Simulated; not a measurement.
## A failed many-body run on H6PbCNCl3 (Pm)

A first try at the G0W0 gap of H6PbCNCl3 (Pm), what the program said, and an input that works.

Method: G0W0 on r2SCAN, plane waves, PAW.

### 1. The starting structure

The structure is monoclinic, space group Pm (No. 6). The conventional cell has a = 5.753 Å, b = 5.765 Å, c = 5.855 Å, α = 90.00°, β = 90.03°, γ = 90.00°. Nearest to H lie 1 C at 1.09 Å. H has 1 C at 1.09 Å nearest. H has 1 N at 1.04 Å nearest. Pb has 6 Cl at 2.88 to 2.99 Å nearest. Nearest to C lie 3 H at 1.09 Å and 1 N at 1.49 Å. Farther neighbours and most contacts between anions are not listed.

Structure file:

```cif
data_structure
_symmetry_space_group_name_H-M 'Pm'
_symmetry_Int_Tables_number 6
_cell_length_a 5.7528
_cell_length_b 5.7647
_cell_length_c 5.8552
_cell_angle_alpha 90.000
_cell_angle_beta 90.025
_cell_angle_gamma 90.000
_cell_volume 194.18
loop_
_atom_site_label
_atom_site_type_symbol
_atom_site_symmetry_multiplicity
_atom_site_Wyckoff_symbol
_atom_site_fract_x
_atom_site_fract_y
_atom_site_fract_z
_atom_site_occupancy
H1 H 1 b 0.87948 0.50000 0.79042 1
H2 H 2 c 0.81325 0.34407 0.04739 1
H3 H 2 c 0.22966 0.35432 0.97854 1
H4 H 1 b 0.17096 0.50000 0.21641 1
Pb1 Pb 1 a 0.47399 0.00000 0.48387 1
C1 C 1 b 0.89427 0.50000 0.97685 1
N1 N 1 b 0.14493 0.50000 0.04073 1
Cl1 Cl 1 a 0.42789 0.00000 0.97556 1
Cl2 Cl 1 b 0.42919 0.50000 0.52004 1
Cl3 Cl 1 a 0.97183 0.00000 0.43966 1
```

The cell and positions are those that the Materials Project relaxed with its own functionals (PBE, PBE+U or r2SCAN), kept fixed. Spin-orbit coupling is left out unless a step names it. The default PAW set here is soft_2. Its files were made with PBE.

### 2. First try

input.yaml

```yaml
crystal:
  lattice:
    - [5.752832, 0.0, 0.0]
    - [0.0, 5.764671, 0.0]
    - [-0.002604, 0.0, 5.855201]
  atoms:
    - { symbol: H, position: [0.879476, 0.5, 0.790423] }
    - { symbol: H, position: [0.813252, 0.344072, 0.047387] }
    - { symbol: H, position: [0.813252, 0.655928, 0.047387] }
    - { symbol: H, position: [0.229661, 0.354316, 0.978538] }
    - { symbol: H, position: [0.229661, 0.645684, 0.978538] }
    - { symbol: H, position: [0.170957, 0.5, 0.216412] }
    - { symbol: Pb, position: [0.473988, 0.0, 0.483874] }
    - { symbol: C, position: [0.894268, 0.5, 0.976848] }
    - { symbol: "N", position: [0.144932, 0.5, 0.040731] }
    - { symbol: Cl, position: [0.427891, 0.0, 0.975558] }
    - { symbol: Cl, position: [0.429192, 0.5, 0.520036] }
    - { symbol: Cl, position: [0.971826, 0.0, 0.43966] }
kpoints:
  mp_grid: { grid: [2, 2, 2] }
hamiltonian:
  xc: r2scan
scf:
  occupations: { method: fixed }
gw:
  n_empty_bands: 315
  ecut_chi: 10
  qp_bands: [v4, c4]
  qp_kpoints: band_edges
  screening: { model: contour_deformation }
```

Run with:

```
dft run input.yaml --threads 4 --pin off --max-ram 18432MiB --backend cpu --events-out ev --progress --plain --runs-dir out
```

Numbers of over 12 decimals in the logs are rounded to 6 here.

The program printed:

```text
Engine: dft, aarch64-unknown-linux-gnu
Pseudopotentials: kind: paw
Pseudopotential: H, paw, valence charge 1, recommended cutoff 500 eV (meta_gga), H.paw
Pseudopotential: Pb, paw, valence charge 14, recommended cutoff 500 eV (meta_gga), Pb.paw
Pseudopotential: C, paw, valence charge 4, recommended cutoff 500 eV (meta_gga), C.paw
Pseudopotential: N, paw, valence charge 5, recommended cutoff 500 eV (meta_gga), N.paw
Pseudopotential: Cl, paw, valence charge 7, recommended cutoff 500 eV (meta_gga), Cl.paw
Functional definition: r2SCAN
  parameter k0 = 0.174
  parameter k1 = 0.065
  parameter a1 = 4.9479
  exchange = r2scan_x(k0 = k0, k1 = k1, a1 = a1)
  correlation = r2scan_c
Crystal: 12 atoms, lattice volume = 194.177 Å³
Basis set: ecut = 500 eV, 4961 PW (Γ), exchange–correlation on 180×180×180 points (64 copies of the dense FFT grid, shifted against one another)
Bands: 37, of which v1, the nominal top of the filled ones, is band 25 counted from 1 (24 counted from 0)
Symmetry: 2 space group operations
Space group: Pm (ITA 6), of the structure as read, at distance tolerance 5.8e-5 Å
k-points: 8
Non-local potential: H, projectors of the file, l = 0: 2, l = 1: 1
Non-local potential: Pb, projectors of the file, l = 0: 2, l = 1: 2, l = 2: 2, l = 3: 2
Non-local potential: C, projectors of the file, l = 0: 2, l = 1: 2, l = 2: 1
Non-local potential: N, projectors of the file, l = 0: 2, l = 1: 2, l = 2: 1
Non-local potential: Cl, projectors of the file, l = 0: 2, l = 1: 2, l = 2: 2
PAW form: soft (Blöchl's): semilocal exchange-correlation on the pseudo side does not see the compensation charge
PAW frozen core: Pb, regenerated for the run's functional (the file was generated under x = pbe(κ = 0.804, μ = 0.219515), c = pbe(β = 0.066725))
PAW frozen core: C, regenerated for the run's functional (the file was generated under x = pbe(κ = 0.804, μ = 0.219515), c = pbe(β = 0.066725))
PAW frozen core: N, regenerated for the run's functional (the file was generated under x = pbe(κ = 0.804, μ = 0.219515), c = pbe(β = 0.066725))
PAW frozen core: Cl, regenerated for the run's functional (the file was generated under x = pbe(κ = 0.804, μ = 0.219515), c = pbe(β = 0.066725))
PAW one-centre angular grid: H, 302 points (default); XC on 160 Gauss nodes
PAW one-centre angular grid: Pb, 590 points (default); XC on 160 Gauss nodes
PAW one-centre angular grid: C, 302 points (default); XC on 239 of its mesh's 2573 points in the sphere
PAW one-centre angular grid: N, 302 points (default); XC on 160 Gauss nodes
PAW one-centre angular grid: Cl, 302 points (default); XC on 160 Gauss nodes
Initial density: superposition of atomic densities (neutral atoms: chi_scale 0, normalization atom), corrected by the library's trained network
Initial wavefunctions: pseudopotential atomic-orbital guess
Functional: x = r2scan, c = r2scan; τ floored in thin density (d = 2e-4 eV/Å³)
SCF iter   1: F=—  HF=-15911.624266 eV  |F-HF|=—  |Δ(HF+E_count)|=         —  Δρ=5.61e-3  dr2=4.96e-2  dr2_τ=4.46e-1  ethr=1.77e-3  ⟨swp⟩=5.0  Hψ=1197  notcnv=0  defer=77
preconditioner: auto → Resta (q_TF=auto, 2.176 Å⁻¹)  ε∞=2.4  [insulator: Δε(μ)=2.941 eV  Ē_g=15.517 eV  n_scr=28 (ndim 8)  ℏωp=18.5 eV  f_vac=0.116  ε∞_Penn≈2.4]
SCF iter   2: F=—  HF=-15911.449911 eV  |F-HF|=—  |Δ(HF+E_count)|=   1.74e-1  Δρ=3.04e-3  dr2=1.47e-2  dr2_τ=6.08e-4  ethr=9.92e-5  ⟨swp⟩=2.2  Hψ=580  notcnv=0  defer=80
SCF iter   3: F=—  HF=-15911.447698 eV  |F-HF|=—  |Δ(HF+E_count)|=   2.21e-3  Δρ=6.74e-4  dr2=9.01e-4  dr2_τ=1.55e-4  ethr=2.94e-5  ⟨swp⟩=3.5  Hψ=443  notcnv=0  defer=80
SCF iter   4: F=—  HF=-15911.447635 eV  |F-HF|=—  |Δ(HF+E_count)|=   6.29e-5  Δρ=1.95e-4  dr2=7.68e-5  dr2_τ=1.95e-5  ethr=1.80e-6  ⟨swp⟩=2.0  Hψ=463  notcnv=0  defer=80
SCF iter   5: F=—  HF=-15911.447646 eV  |F-HF|=—  |Δ(HF+E_count)|=   1.11e-5  Δρ=5.26e-5  dr2=7.65e-6  dr2_τ=5.39e-7  ethr=1.54e-7  ⟨swp⟩=2.0  Hψ=408  notcnv=0  defer=79
SCF iter   6: F=—  HF=-15911.447651 eV  |F-HF|=—  |Δ(HF+E_count)|=   4.43e-6  Δρ=2.24e-5  dr2=1.18e-6  dr2_τ=1.16e-7  ethr=1.53e-8  ⟨swp⟩=2.0  Hψ=447  notcnv=0  defer=79
SCF iter   7: F=-15911.447651 eV  HF=-15911.447651 eV  |F-HF|=4.80e-8  |Δ(HF+E_count)|=   1.73e-7  Δρ=5.33e-6  dr2=7.97e-8  dr2_τ=6.78e-9  ethr=2.00e-10  ⟨swp⟩=12.8  Hψ=2057  notcnv=0
SCF 1 converged in 7 iterations: F = -15911.447651 eV  dr2 = 7.97e-8
[...]
NSCF: frozen V_eff on 8 k-points
G₀W₀ screening: q 1/8
[... further progress lines ...]
NSCF: frozen V_eff on 1 k-points
NSCF: frozen V_eff on 1 k-points
SCF converged after 7 iterations
Free energy (F): -15911.447651 eV
Harris-Foulkes:  -15911.447651 eV  (|F-HF|=4.80e-8)
Internal energy: -15911.447651 eV  (E = F + TS)
E sigma→0 (E₀):  -15911.447651 eV
Fermi energy:    1.444790 eV
--- Per-component energies (eV) ---
  E_band       = -369.925635
  E_kinetic    = 1072.209987
  E_local      = -3123.323486  (includes V_loc(G=0)·N_el)
  E_nonlocal   = 517.819406
  E_hartree    = 1123.164574
  E_xc         = -681.061949
  E_vxc        = -775.547020  (∫ρ·V_xc dr)
  E_paw        = -12662.484804  (= ΣΔE_a)
  E_vpaw       = -352.939986  (= ΣTr[D̂ρ^β])
  E_aug_tail   = -0.002660  (compensation charges beyond the density's cutoff)
  E_vtau       = 45.522858  (kinetic-family band-sum trace: ∫τ·v_τ [+ j·A + Jᵃ·Aᵃ] dr)
  E_ewald      = -2158.270663
  E_core_change = 0.501944  (= ΣΔE_core)
  E_smearing   = -0.000000  (= −TS)
  E_closure    = -0.000000  (closes the sum)
  Σ components = -15911.447651   (vs F -15911.447651, Δ=0.00e0)
--- Band table (eV; the first three rows and the last of 8) ---
  k-point 0: bands = [... 21 lower, -0.5092, -0.3766, -0.0335, -0.0056, 6.3538, 7.3255, 7.5113, 7.9601, ... 8 higher]
  k-point 1: bands = [... 21 lower, -0.3273, -0.3021, -0.0489, 0.1253, 5.0648, 7.2111, 7.4218, 7.7428, ... 8 higher]
  k-point 2: bands = [... 21 lower, -0.3759, -0.2080, -0.0354, 0.1656, 5.2011, 6.9610, 7.5741, 7.7676, ... 8 higher]
  k-point 7: bands = [... 21 lower, -0.3513, 0.1320, 0.1430, 1.4448, 4.3595, 4.3893, 4.6241, 7.7835, ... 8 higher]
--- G₀W₀: contour deformation, 6 samples at zero and on the imaginary axis and 1 off it, 8 q-points, 315 empty bands' worth ---
  eigenvalues of the whole cell's RPA ε∞ on this k-mesh (on a slab, of 1 + 4πα/V) = 4.4482, 4.6767, 5.0498; static W/v taken at q = 0 is 0.211608
  gw.qp_kpoints: band_edges: 8 of 8 stored k-points solved, in 1 pass; an edge of the gap read off the rows below is read off those points alone
    ik  band        ε_KS         Σx   Σc(E_QP)       V_xc       Z   E_QP_lin       E_QP  E_QP is
     0    22     -0.5092   -20.4718     3.2110   -16.3966  0.8049    -1.3897    -1.3734  root
     0    23     -0.3766   -20.4379     3.1946   -16.3754  0.8049    -1.2609    -1.2444  root
     0    24     -0.0335   -20.3737     3.2097   -16.2589  0.8020    -0.9573    -0.9386  root
     0    25     -0.0056   -20.3870     3.2099   -16.2827  0.8022    -0.9181    -0.9000  root
     0    26      6.3538    -4.0923    -3.2541    -7.9182  0.8345     6.9307     6.9255  root
     0    27      7.3255    -8.2487    -3.3626   -12.6734  0.8047     8.4091     8.3876  root
     0    28      7.5113    -8.1495    -3.3799   -12.6284  0.8029     8.6302     8.6103  root
     0    29      7.9601    -7.5743    -3.3807   -11.9707  0.8080     8.9970     8.9758  root
     1    22     -0.3273   -20.5962     3.2012   -16.5136  0.8060    -1.2255    -1.2087  root
     1    23     -0.3021   -20.0704     3.1437   -16.0774  0.8014    -1.1678    -1.1514  root
     1    24     -0.0489   -20.3246     3.2077   -16.2117  0.8018    -0.9728    -0.9540  root
     1    25      0.1253   -20.6863     2.7952   -17.3186  0.8134    -0.4533    -0.4471  root
     1    26      5.0648    -8.5195    -3.0471   -12.6612  0.8215     6.1827     6.1593  root
     1    27      7.2111    -8.6902    -3.3175   -13.1333  0.8062     8.3612     8.3368  root
[...]
7    25      1.4448   -20.6145     2.2476   -18.1980  0.8250     1.2755     1.2759  root
     7    26      4.3595    -7.4594    -2.9878   -11.4479  0.8262     5.3781     5.3602  root
     7    27      4.3893    -7.3876    -2.9953   -11.3833  0.8268     5.4076     5.3897  root
     7    28      4.6241    -7.5994    -2.9777   -11.5821  0.8269     5.6472     5.6291  root
     7    29      7.7835    -4.1091    -3.3503    -8.3514  0.8333     8.6892     8.6755  root
```

Elapsed: 45 s, on 4 threads of Arm Neoverse V1, shared host; peak memory 1.8 GiB; 2.9 min of CPU time.

The column dr2 measures how far the density is from self-consistency, as an energy; F and HF (Harris–Foulkes) agree once it is small.

**What went wrong?**

The run ended normally, though the input holds a fault or crude settings.

The fault: screening cutoff of 10 eV. Nearly all local fields and short-range correlation are left out.

It printed a gap of 4.08 eV, which is an artefact of the settings.

### 3. A better input

G0W0 replaces the xc potential by the self-energy, built once from these orbitals. Only a window of levels is corrected, while the sums run over the empty bands that the input names.

Edit input.yaml of step 2 so:

```diff
@@ -25,4 +25,4 @@
 gw:
-  n_empty_bands: 315
-  ecut_chi: 10
+  n_empty_bands: 414
+  ecut_chi: 96
   qp_bands: [v4, c4]
```

The program printed:

```text
[...]
Crystal: 12 atoms, lattice volume = 194.177 Å³
Basis set: ecut = 500 eV, 4961 PW (Γ), exchange–correlation on 180×180×180 points (64 copies of the dense FFT grid, shifted against one another)
Bands: 37, of which v1, the nominal top of the filled ones, is band 25 counted from 1 (24 counted from 0)
[... 1 set-up line as in the run before ...]
[...]
k-points: 8
[...]
SCF iter   1: F=—  HF=-15911.624266 eV  |F-HF|=—  |Δ(HF+E_count)|=         —  Δρ=5.61e-3  dr2=4.96e-2  dr2_τ=4.46e-1  ethr=1.77e-3  ⟨swp⟩=5.0  Hψ=1197  notcnv=0  defer=77
[...]
SCF iter   7: F=-15911.447651 eV  HF=-15911.447651 eV  |F-HF|=4.80e-8  |Δ(HF+E_count)|=   1.73e-7  Δρ=5.33e-6  dr2=7.97e-8  dr2_τ=6.78e-9  ethr=2.00e-10  ⟨swp⟩=12.8  Hψ=2057  notcnv=0
SCF 1 converged in 7 iterations: F = -15911.447651 eV  dr2 = 7.97e-8
[...]
NSCF: frozen V_eff on 8 k-points
G₀W₀ screening: q 1/8
[... further progress lines ...]
[...]
0    22     -0.5092   -20.4718     3.1273   -16.3966  0.7502    -1.4789    -1.4571  root
     0    23     -0.3766   -20.4379     3.1140   -16.3754  0.7494    -1.3472    -1.3252  root
     0    24     -0.0335   -20.3737     3.1540   -16.2589  0.7459    -1.0180    -0.9944  root
     0    25     -0.0056   -20.3870     3.1511   -16.2827  0.7455    -0.9821    -0.9588  root
     0    26      6.3538    -4.0923    -3.3910    -7.9182  0.8249     6.7916     6.7886  root
     0    27      7.3255    -8.2487    -3.7780   -12.6734  0.7745     7.9800     7.9722  root
     0    28      7.5113    -8.1495    -3.8202   -12.6284  0.7721     8.1737     8.1700  root
     0    29      7.9601    -7.5743    -3.7597   -11.9707  0.7814     8.6041     8.5968  root
[...]
7    26      4.3595    -7.4594    -3.4296   -11.4479  0.8038     4.9238     4.9184  root
     7    27      4.3893    -7.3876    -3.4353   -11.3833  0.8047     4.9551     4.9497  root
     7    28      4.6241    -7.5994    -3.4226   -11.5821  0.8043     5.1896     5.1842  root
     7    29      7.7835    -4.1091    -3.6027    -8.3514  0.8203     8.4302     8.4231  root
[key lines of the parts left out:]
SCF converged after 7 iterations
Free energy (F): -15911.447651 eV
Fermi energy:    1.444790 eV
```

The job ended after 1.8 min (4 threads; peak memory 2.3 GiB; 6.8 min of CPU time).

This step gave:

```yaml
bands_summed: 439
rpa_eps_infinity_on_this_mesh_eigenvalues: 3.934, 4.155, 4.539
plane_waves_in_the_screening_matrix: 437
q_points_in_the_mesh: 8
g0w0_gap_on_the_mesh: 4.165 eV
k_of_the_valence_top: -0.5, -0.5, -0.5
k_of_the_conduction_bottom: -0.5, -0.5, -0.5
starting_gap_on_the_mesh: 2.915 eV
z_at_the_valence_top: 0.7770
z_at_the_conduction_bottom: 0.8038
least_direct_g0w0_gap_on_the_computed_points: 4.165 eV
```

The gap on the mesh goes from 2.91 eV to 4.17 eV, a correction of +1.25 eV. Between the two edge states, bare exchange in place of the xc potential would open the gap by 6.41 eV, and correlation takes back 5.15 eV.

### 4. Results

| Property | Result |
| --- | --- |
| first try | converged after 45 s |
| better run | G0W0 gap on the mesh 4.17 eV (2×2×2 mesh, 414 empty bands, screening to 96 eV) |

What this shows: The second run differs in: empty bands and screening cutoff (eV). Bands and cutoff are finite, so the gap is not at the basis limit. The miss can reach some tenths of an eV and take either sign; the mesh is an error of its own. The 2×2×2 mesh is coarse for this cell (its supercell is 12 Å along the shortest edge). The RPA ε∞ on it, from the r2SCAN start, is 3.93, 4.16 and 4.54; such meshes misread the long-range screening, most where the gap is narrow. Where an edge is built on 6p states of lead, bismuth or thallium, scalar-relativistic gaps usually stand too wide, by a few tenths to over one eV. The many-body steps are scalar-relativistic: spin-orbit coupling is not in them.

[Paths, hosts, dates, memory and timing lines, banners, echoed tables and standing remarks are left out of the program output.]

[Logs are printed without paths, hosts, clocks, repeated set-up lines and the standing remarks that a program may print on its own settings, such as how far it seeks lower states.]

[Runs of the session that timed out or met a known fault of the program may be left out.]

[Cells called generated may have been cut or substituted from an entry of the Crystallography Open Database or the Materials Project.]

[Hosts, paths, dates, database ids (printed as entryN), source tags and the programs' standing remarks are cut or masked in the printed files.]
